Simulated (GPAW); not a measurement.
# Local fields in the dielectric function of GaN (F-43m), part 2 of 2

What do local fields and a kernel do to the response of GaN (F-43m)?

GPAW 26.7.0; PBE and many-body steps on it, plane waves.

So far. Step 4 (ALDA response): The static value is 5.77. Step 5 (RPA response, local-field cutoff (12×12×12 mesh, 30 …): The static value is 5.51.

## Step 6: RPA response, fewer bands (12×12×12 mesh, 6 bands, screening to 50 eV, broadening 0.2 eV)

Level of this step: linear response, RPA, on PBE, plane waves, PAW (GPAW).

The input, run.py:

```python
import json
import numpy as np
from gpaw.mpi import world
from gpaw.response.df import DielectricFunction

df = DielectricFunction('full.gpw',
    ecut=50,
    nbands=6,
    eta=0.2,
    frequencies={'type': 'nonlinear', 'domega0': 0.05, 'omega2': 10.0},
    intraband=False,
    txt='df.txt')
res = {'optical': {}, 'eels': []}
for d in 'x':
    y0, y = df.get_dielectric_function(direction=d, xc='RPA', filename=None)
    res['optical'][d] = [y0.real, y0.imag, y.real, y.imag]
res['w'] = df.get_frequencies()
for q_c in []:
    res['eels'].append(df.get_eels_spectrum(q_c=q_c, xc='RPA', filename=None))

if world.rank == 0:
    with open('result.json', 'w') as f:
        json.dump(res, f, default=lambda x: x.tolist())
```

Run with:

```console
> mpirun -n 4 gpaw python run.py
```

Numbers of over 12 decimals in the logs are rounded to 6 here.

The log of the run:

```text
Using integrator: PointIntegrator
NonLinearFrequencyDescriptor(from 0.000 to 26.355 eV, 253 points)
Nonperiodic BCs:  [False False False]
Using integrator: PointIntegrator
NonLinearFrequencyDescriptor(from 0.000 to 26.355 eV, 253 points)
Nonperiodic BCs:  [False False False]

Calculating chi0 body with:
    Ground state adapter containing:
    Number of spins: 1
    Number of kpoints: 1728
    Number of irreducible kpoints: 72
    Number of completely occupied states: 4
    Number of partially occupied states: 4
    Occupied states memory: 0.48828125 M / cpu

[...]
Number of spins: 1
    Number of kpoints: 1728
    Number of irreducible kpoints: 72
    Number of completely occupied states: 4
    Number of partially occupied states: 4
    Occupied states memory: 0.48828125 M / cpu

    Linear response parametrization:
    Number of frequency points: 253
    Planewave cutoff: 50.0
    Number of bands: 6
    Number of planewaves: 15
    Broadening (eta): 0.2
Integrating chi0 head and wings.

Symmetries of q_c:
    Direct symmetries (Uq -> q): 24
    Indirect symmetries (TUq -> q): 24
In total 48 allowed symmetries.

  [... matrices ...]
72 groups of equivalent kpoints. 95.833333% reduction.

Integral kind: spectral function wings
```

Wall time 3.8 s (4 MPI ranks of Intel Xeon Platinum 8488C (Sapphire Rapids), shared host); peak memory 0.52 GiB.

This step gave:

```yaml
eps_at_zero_frequency: 5.049
the_same_without_local_fields: 5.095
```

## Step 7: RPA response, scissors (12×12×12 mesh, 30 bands, screening to 50 eV, broadening 0.2 eV)

run.py, as its differences from that of step 6:

```diff
@@ -7,3 +7,3 @@
     ecut=50,
-    nbands=6,
+    nbands=30,
     eta=0.2,
@@ -11,2 +11,3 @@
     intraband=False,
+    eshift=1.0,
     txt='df.txt')
```

Run with:

```console
> mpirun -n 4 gpaw python run.py
```

The log of the run:

```text
Using integrator: PointIntegrator
NonLinearFrequencyDescriptor(from 0.000 to 72.321 eV, 363 points)
Nonperiodic BCs:  [False False False]
Using integrator: PointIntegrator
NonLinearFrequencyDescriptor(from 0.000 to 72.321 eV, 363 points)
Nonperiodic BCs:  [False False False]

Calculating chi0 body with:
    Ground state adapter containing:
    Number of spins: 1
    Number of kpoints: 1728
    Number of irreducible kpoints: 72
    Number of completely occupied states: 4
    Number of partially occupied states: 4
    Occupied states memory: 0.48828125 M / cpu

[...]
Number of spins: 1
    Number of kpoints: 1728
    Number of irreducible kpoints: 72
    Number of completely occupied states: 4
    Number of partially occupied states: 4
    Occupied states memory: 0.48828125 M / cpu

    Linear response parametrization:
    Number of frequency points: 363
    Planewave cutoff: 50.0
    Number of bands: 30
    Number of planewaves: 15
    Broadening (eta): 0.2
Integrating chi0 head and wings.

Symmetries of q_c:
    Direct symmetries (Uq -> q): 24
    Indirect symmetries (TUq -> q): 24
In total 48 allowed symmetries.

  [... matrices ...]
72 groups of equivalent kpoints. 95.833333% reduction.

Integral kind: spectral function wings
```

It took 4.2 s on 4 MPI ranks; peak memory 0.81 GiB.

Numbers from this step:

```yaml
eps_at_zero_frequency: 5.065
the_same_without_local_fields: 5.253
```

The static value is 5.07.

## Step 8: RPA response, q off the mesh (12×12×12 mesh, 30 bands, screening to 30 eV, broadening 0.2 eV)

run.py, as its differences from that of step 7:

```diff
@@ -6,3 +6,3 @@
 df = DielectricFunction('full.gpw',
-    ecut=50,
+    ecut=30,
     nbands=30,
@@ -11,3 +11,2 @@
     intraband=False,
-    eshift=1.0,
     txt='df.txt')
@@ -18,3 +17,3 @@
 res['w'] = df.get_frequencies()
-for q_c in []:
+for q_c in [[0.137, 0, 0]]:
     res['eels'].append(df.get_eels_spectrum(q_c=q_c, xc='RPA', filename=None))
```

Run with:

```console
> mpirun -n 4 gpaw python run.py
```

The log of the run:

```text
Using integrator: PointIntegrator
NonLinearFrequencyDescriptor(from 0.000 to 72.321 eV, 363 points)
Nonperiodic BCs:  [False False False]
Using integrator: PointIntegrator
NonLinearFrequencyDescriptor(from 0.000 to 72.321 eV, 363 points)
Nonperiodic BCs:  [False False False]

Calculating chi0 body with:
    Ground state adapter containing:
    Number of spins: 1
    Number of kpoints: 1728
    Number of irreducible kpoints: 72
    Number of completely occupied states: 4
    Number of partially occupied states: 4
    Occupied states memory: 0.48828125 M / cpu

[...]
Number of frequency points: 363
    Planewave cutoff: 30.0
    Number of bands: 30
    Number of planewaves: 12
    Broadening (eta): 0.2
    comm.size: 4
    kncomm.size: 4
    blockcomm.size: 1

    Memory estimate of potentially large arrays:
        chi0_wGG: 0.797607421875 M / cpu
Integrating chi0 body.

Symmetries of q_c:
    Direct symmetries (Uq -> q): 6
    Indirect symmetries (TUq -> q): 0
In total 6 allowed symmetries.

  [... matrices ...]
364 groups of equivalent kpoints. 78.935185% reduction.

Integral kind: spectral function

--- the script ended with ---
ValueError: Requested k-point is not on the grid. Please check that your q-points of interest are commensurate with the k-point grid.
```

Run time: 14 s. Hardware: 4 MPI ranks; peak memory 0.9 GiB.

The run stopped with an error after 14 s.

The program's words: ValueError: Requested k-point is not on the grid. Please check that your q-points of interest are commensurate with the k-point grid.

The fault put into this input: q off the mesh.

## Step 9: The runs together

Times are wall times on 4 MPI ranks of Intel Xeon Platinum 8488C (Sapphire Rapids), shared host, good to a factor of about two.

```tsv
run	ε(0)	without local fields	time
RPA response	5.71	5.92	10 s
ALDA response	5.77	5.92	5.7 s
RPA response, local-field cutoff (12×12×12 mesh, 30 bands, screening to 100 eV, broadening 0.2 eV)	5.51	5.92	5.5 s
RPA response, fewer bands (12×12×12 mesh, 6 bands, screening to 50 eV, broadening 0.2 eV)	5.05	5.10	3.8 s
RPA response, scissors (12×12×12 mesh, 30 bands, screening to 50 eV, broadening 0.2 eV)	5.07	5.25	4.2 s
```

## Step 10: Outcome

| Item | Value |
| --- | --- |
| RPA response | ε(0) 5.71 |
| ALDA response | ε(0) 5.77 |
| RPA response, local-field cutoff (12×12×12 mesh, 30 bands, screening to 100 eV, broadening 0.2 eV) | ε(0) 5.51 |
| RPA response, fewer bands (12×12×12 mesh, 6 bands, screening to 50 eV, broadening 0.2 eV) | ε(0) 5.05 |
| RPA response, scissors (12×12×12 mesh, 30 bands, screening to 50 eV, broadening 0.2 eV) | ε(0) 5.07 |

What this shows: In the optical limit the electronic ε(0) is 5.71, against 5.92 without local fields. ALDA response: ε(0) = 5.77. RPA response, local-field cutoff (12×12×12 mesh, 30 bands, screening to 100 eV, broadening 0.2 eV): ε(0) = 5.51. RPA response, fewer bands (12×12×12 mesh, 6 bands, screening to 50 eV, broadening 0.2 eV): ε(0) = 5.05. RPA response, scissors (12×12×12 mesh, 30 bands, screening to 50 eV, broadening 0.2 eV): ε(0) = 5.07. ε(0) converges slowly with a Γ-centred mesh, and this one is not shown settled. Unless a shift is named, the levels are those of the density functional, and only a kernel with a long-range part can bind an exciton.

[Paths, hosts, dates, memory and timing lines, banners, echoed tables and standing remarks are left out of the program output.]

[Logs are printed without paths, hosts, clocks, repeated set-up lines and the standing remarks that a program may print on its own settings, such as how far it seeks lower states.]

[Runs of the session that timed out or met a known fault of the program may be left out.]

[Hosts, paths, dates, database ids (printed as entryN), source tags and the programs' standing remarks are cut or masked in the printed files.]
